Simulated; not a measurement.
# Lattice dynamics of CuCl (P6_3mc), part 2 of 2

Wanted: phonon frequencies of CuCl (P6_3mc) and what follows from them.

DFT PBEsol, scalar-relativistic, plane waves, PAW; PAW set soft_1.

So far. Step 4 (Tight relaxation): The largest force component left is 0.27 meV/Å and the pressure is -0.001 GPa, within the tolerances set. The cell now holds 18.49 Å³/atom. Step 5 (Linear response at the zone centre): Before it was imposed, the acoustic sum rule was missed by 1.0e-4 eV/Å² and the charge sum rule by 0.0010 e. Small misses are needed for a sound result but don't prove that mesh and cutoff are converged. The relaxed cell has a = 3.717, c = 6.183 Å (conventional setting).

## Step 6: The dispersion (continued)

The partial phonon density of states has structure finer than the step of the table below, so its rows give means over 10 cm⁻¹, whole bins alone (the curve runs from -10 to 292 cm⁻¹). Peaks (cm⁻¹: height): Cl 37.6: 0.0313, 225.9: 0.0979, 248.8: 0.0859; Cu 41.4: 0.119, 119.4: 0.0992, 225.9: 0.0198.

Phonopy on the run's constants, 17x17x9 mesh, Gaussian sigma 2.2 cm-1. Interpolated from a 2×2×2 q mesh, rough between the solved points. Partial phonon density of states against wavenumber; means over each step; values in 1/cm⁻¹/cell:

| wavenumber (cm⁻¹) | Cl | Cu |
| --- | --- | --- |
| 0 | 7.9e-5 | 1.4e-4 |
| 10 | 9.6e-4 | 0.00187 |
| 20 | 0.00401 | 0.00911 |
| 30 | 0.0151 | 0.0463 |
| 40 | 0.0290 | 0.113 |
| 50 | 0.0170 | 0.0763 |
| 60 | 0.0120 | 0.0649 |
| 70 | 0.00267 | 0.0154 |
| 80 | 0.00121 | 0.00468 |
| 90 | 0.00174 | 0.00908 |
| 100 | 0.00247 | 0.0200 |
| 110 | 0.00382 | 0.0584 |
| 120 | 0.00254 | 0.0814 |
| 130 | 8.3e-5 | 0.00652 |
| 140 | 0 | 0 |
| 150 | 0 | 0 |
| 160 | 3.8e-5 | 2.1e-5 |
| 170 | 0.00289 | 0.00143 |
| 180 | 0.00971 | 0.00412 |
| 190 | 0.0213 | 0.00770 |
| 200 | 0.0419 | 0.0129 |
| 210 | 0.0569 | 0.0151 |
| 220 | 0.0778 | 0.0174 |
| 230 | 0.0843 | 0.0149 |
| 240 | 0.0652 | 0.00732 |
| 250 | 0.0760 | 0.00563 |
| 260 | 0.0598 | 0.00522 |
| 270 | 0.0111 | 8.9e-4 |
| 280 | 3.2e-4 | 1.9e-5 |

Symmetry leaves 4 wavevectors to solve. The lowest mode among them, the acoustic zeros apart, lies at q = (0, 0, -0.5) and is real, 31.0 cm⁻¹.

## Step 7: Another isotope, element Cl, natural mass 35.45 amu

An isotope changes the mass and not the force constants, so no new electronic calculation is needed; the shifts show which modes move this element.

The same force constants with the mass of Cl changed from 35.450 to 36.966 u (phonopy, no LO-TO term). Both lists are sorted by frequency; levels can cross, so a row need not hold one and the same mode. Modes under 3 cm⁻¹ are left out. Isotope shifts, by row, the first 40 of 45 rows:

| q | rank | natural mass (cm⁻¹) | changed mass (cm⁻¹) |
| --- | --- | --- | --- |
| 0 0 0 | 4 | 36.46 | 36.28 |
| 0 0 0 | 5 | 36.46 | 36.28 |
| 0 0 0 | 6 | 120.6 | 120.4 |
| 0 0 0 | 7 | 167.3 | 165 |
| 0 0 0 | 8 | 167.3 | 165 |
| 0 0 0 | 9 | 184.6 | 182.2 |
| 0 0 0 | 10 | 196.6 | 193.5 |
| 0 0 0 | 11 | 196.6 | 193.5 |
| 0 0 0 | 12 | 274.3 | 268.9 |
| 0 0 -0.5 | 1 | 30.98 | 30.79 |
| 0 0 -0.5 | 2 | 30.98 | 30.79 |
| 0 0 -0.5 | 3 | 30.98 | 30.79 |
| 0 0 -0.5 | 4 | 30.98 | 30.79 |
| 0 0 -0.5 | 5 | 99.08 | 98.76 |
| 0 0 -0.5 | 6 | 99.08 | 98.76 |
| 0 0 -0.5 | 7 | 182.6 | 179.9 |
| 0 0 -0.5 | 8 | 182.6 | 179.9 |
| 0 0 -0.5 | 9 | 182.6 | 179.9 |
| 0 0 -0.5 | 10 | 182.6 | 179.9 |
| 0 0 -0.5 | 11 | 243.2 | 238.9 |
| 0 0 -0.5 | 12 | 243.2 | 238.9 |
| 0 -0.5 0 | 1 | 32.78 | 32.62 |
| 0 -0.5 0 | 2 | 44.53 | 44.38 |
| 0 -0.5 0 | 3 | 47.4 | 47.19 |
| 0 -0.5 0 | 4 | 54.39 | 54.23 |
| 0 -0.5 0 | 5 | 109.1 | 109 |
| 0 -0.5 0 | 6 | 125.6 | 125.6 |
| 0 -0.5 0 | 7 | 199.4 | 196.2 |
| 0 -0.5 0 | 8 | 225 | 221.3 |
| 0 -0.5 0 | 9 | 230.1 | 226.1 |
| 0 -0.5 0 | 10 | 249.1 | 244.1 |
| 0 -0.5 0 | 11 | 249.2 | 244.2 |
| 0 -0.5 0 | 12 | 262.8 | 258 |
| 0 -0.5 -0.5 | 1 | 41.85 | 41.69 |
| 0 -0.5 -0.5 | 2 | 41.85 | 41.69 |
| 0 -0.5 -0.5 | 3 | 43.3 | 43.13 |
| 0 -0.5 -0.5 | 4 | 43.3 | 43.13 |
| 0 -0.5 -0.5 | 5 | 119.7 | 119.6 |
| 0 -0.5 -0.5 | 6 | 119.7 | 119.6 |
| 0 -0.5 -0.5 | 7 | 215.7 | 212.1 |

A mode of this element alone would shift by -2.07 %. The highest zone-centre frequency without the field goes from 274.3 to 268.9 cm⁻¹ (-2.0 %). The product of the frequency ratios over all optical modes at Γ is 0.902; the product rule, (m/m′)^(3k/2) (M′/M)^(3/2) with k = 2 such atoms and M the mass of the cell, gives 0.902.

## Step 8: Isotope substitution, element Cu, natural mass 63.546 amu

The same for Cu, from 63.55 to 64.93 u.

The same force constants with the mass of Cu changed from 63.546 to 64.928 u (phonopy, no LO-TO term). Both lists are sorted by frequency; levels can cross, so a row need not hold one and the same mode. Modes under 3 cm⁻¹ are left out. Isotope shifts, by row, the first 40 of 45 rows:

| q | rank | natural mass (cm⁻¹) | changed mass (cm⁻¹) |
| --- | --- | --- | --- |
| 0 0 0 | 4 | 36.46 | 36.16 |
| 0 0 0 | 5 | 36.46 | 36.16 |
| 0 0 0 | 6 | 120.6 | 119.4 |
| 0 0 0 | 7 | 167.3 | 166.6 |
| 0 0 0 | 8 | 167.3 | 166.6 |
| 0 0 0 | 9 | 184.6 | 183.9 |
| 0 0 0 | 10 | 196.6 | 196.1 |
| 0 0 0 | 11 | 196.6 | 196.1 |
| 0 0 0 | 12 | 274.3 | 274.1 |
| 0 0 -0.5 | 1 | 30.98 | 30.74 |
| 0 0 -0.5 | 2 | 30.98 | 30.74 |
| 0 0 -0.5 | 3 | 30.98 | 30.74 |
| 0 0 -0.5 | 4 | 30.98 | 30.74 |
| 0 0 -0.5 | 5 | 99.08 | 98.17 |
| 0 0 -0.5 | 6 | 99.08 | 98.17 |
| 0 0 -0.5 | 7 | 182.6 | 182.1 |
| 0 0 -0.5 | 8 | 182.6 | 182.1 |
| 0 0 -0.5 | 9 | 182.6 | 182.1 |
| 0 0 -0.5 | 10 | 182.6 | 182.1 |
| 0 0 -0.5 | 11 | 243.2 | 242.8 |
| 0 0 -0.5 | 12 | 243.2 | 242.8 |
| 0 -0.5 0 | 1 | 32.78 | 32.5 |
| 0 -0.5 0 | 2 | 44.53 | 44.12 |
| 0 -0.5 0 | 3 | 47.4 | 46.99 |
| 0 -0.5 0 | 4 | 54.39 | 53.89 |
| 0 -0.5 0 | 5 | 109.1 | 108 |
| 0 -0.5 0 | 6 | 125.6 | 124.3 |
| 0 -0.5 0 | 7 | 199.4 | 198.9 |
| 0 -0.5 0 | 8 | 225 | 224.6 |
| 0 -0.5 0 | 9 | 230.1 | 229.7 |
| 0 -0.5 0 | 10 | 249.1 | 248.9 |
| 0 -0.5 0 | 11 | 249.2 | 249.1 |
| 0 -0.5 0 | 12 | 262.8 | 262.5 |
| 0 -0.5 -0.5 | 1 | 41.85 | 41.48 |
| 0 -0.5 -0.5 | 2 | 41.85 | 41.48 |
| 0 -0.5 -0.5 | 3 | 43.3 | 42.92 |
| 0 -0.5 -0.5 | 4 | 43.3 | 42.92 |
| 0 -0.5 -0.5 | 5 | 119.7 | 118.5 |
| 0 -0.5 -0.5 | 6 | 119.7 | 118.5 |
| 0 -0.5 -0.5 | 7 | 215.7 | 215.3 |

A mode of this element alone would shift by -1.07 %. The highest zone-centre frequency without the field goes from 274.3 to 274.1 cm⁻¹ (-0.1 %). The product of the frequency ratios over all optical modes at Γ is 0.957; the product rule, (m/m′)^(3k/2) (M′/M)^(3/2) with k = 2 such atoms and M the mass of the cell, gives 0.957.

## Step 9: Outcome

```json
{
 "space group after relaxation (within 0.01 Å)": "P6_3mc",
 "volume per atom": "18.5 Å³",
 "gap on the k-mesh": "0.597 eV",
 "highest optical mode at the zone centre (no LO-TO term)": "274 cm⁻¹",
 "top of the zone-centre spectrum with the field": "274 cm⁻¹",
 "lowest optical zone-centre mode": "36.5 cm⁻¹",
 "mean high-frequency dielectric constant": "5.45",
 "mean static dielectric constant": "7.50",
 "largest Born charge (third of the trace)": "1.02 e",
 "lowest mode on the q mesh (acoustic modes at Γ apart)": "31.0 cm⁻¹",
 "highest frequency on the path or at a solved wavevector": "274 cm⁻¹",
 "imaginary modes on the 2×2×2 q mesh": "none"
}
```

**Reading.** The structure is a minimum as far as tested: no mode is imaginary at the 4 irreducible wavevectors of the 2×2×2 mesh, and the softest away from the acoustic zeros lies at 31 cm⁻¹. Without the field, the optical modes at Γ span 36 to 274 cm⁻¹. The highest mode in this list at Γ, 274.3 cm⁻¹, is mostly motion of Cl (95 % of the kinetic energy). The macroscopic field leaves the top of the zone-centre spectrum where it is. Lattice motion raises the mean dielectric constant from 5.453 to 7.503. The strongest infrared line is at 167 cm⁻¹. Averaged over orientations, the strongest Raman line at 532 nm and 300 K is at 36 cm⁻¹. The tensors are the static, non-resonant ones, while 532 nm light (2.33 eV) lies above the computed gap. With the field response the log warns that the k mesh is coarse for the force constants too, so the frequencies may not be converged. The q mesh stands for a supercell only 7.4 Å across, so branches between the solved wavevectors are rough. The program warns that the interpolation holds no quadrupole term, so branches close to Γ can be off in this crystal. The PAW files were made for PBE and serve the other functionals too. These are harmonic frequencies at zero temperature: anharmonic shifts, linewidths and thermal expansion are left out.

Measured cost: 5.4 min on 4 threads of Arm Neoverse V1, shared host (DFPT phonons, PBEsol, CuCl, 4 atoms, k-mesh 12×12×6, cutoff 420 eV, q-mesh 2×2×2).

[Logs are printed without paths, hosts, clocks, repeated set-up lines and the standing remarks that a program may print on its own settings, such as how far it seeks lower states.]

[Hosts, paths, dates, database ids (printed as entryN), source tags and the programs' standing remarks are cut or masked in the printed files.]
